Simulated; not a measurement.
Computed results, one entry a study.

```xyz
4
Lattice="1.412 0.815 5.939 -1.412 0.815 5.939 0.000 -1.631 5.939" Properties=species:S:1:pos:R:3 pbc="T T T" subject="How CoPtO2 absorbs and reflects light" method="DFT, PBE, plane-wave PAW, default files, scalar-relativistic, independent-particle optical response without local fields" program="unnamed code" settings="response mesh 10×10×10, line width 0.1 eV, cutoff 420 eV, Fermi-Dirac occupations, smearing width 0.05 eV" cost="1 run, 2.6 min in all on 4 threads of Intel Xeon Platinum 8375C at 2.90GHz (Ice Lake), shared host (the runs of this entry)" notes="This run has no spin polarisation, although Co can carry a moment. The program’s warnings: optics band completion and optics on partly filled bands. The Fermi-Dirac width of 0.05 eV acts as an electron temperature of 580 K in the carriers’ term. The carriers’ part of the response depends strongly on the k-mesh. The run has no spin polarisation; magnetic order or correlation, untested here, could change the spectrum. Spin-orbit coupling is left out although heavy atoms are present." main_peak_of_the_optical_conductivity_above_1_ev_first_axis="18.9 eV" drude_plasma_energy_first_axis="5.67 eV"
Pt    0.000    0.000    0.000
Co    0.000    0.000    8.909
O     0.000    0.000    2.000
O     0.000    0.000   15.818
```

[Logs are printed without paths, hosts, clocks, repeated set-up lines and the standing remarks that a program may print on its own settings, such as how far it seeks lower states.]

[Hosts, paths, dates, database ids (printed as entryN), source tags and the programs' standing remarks are cut or masked in the printed files.]
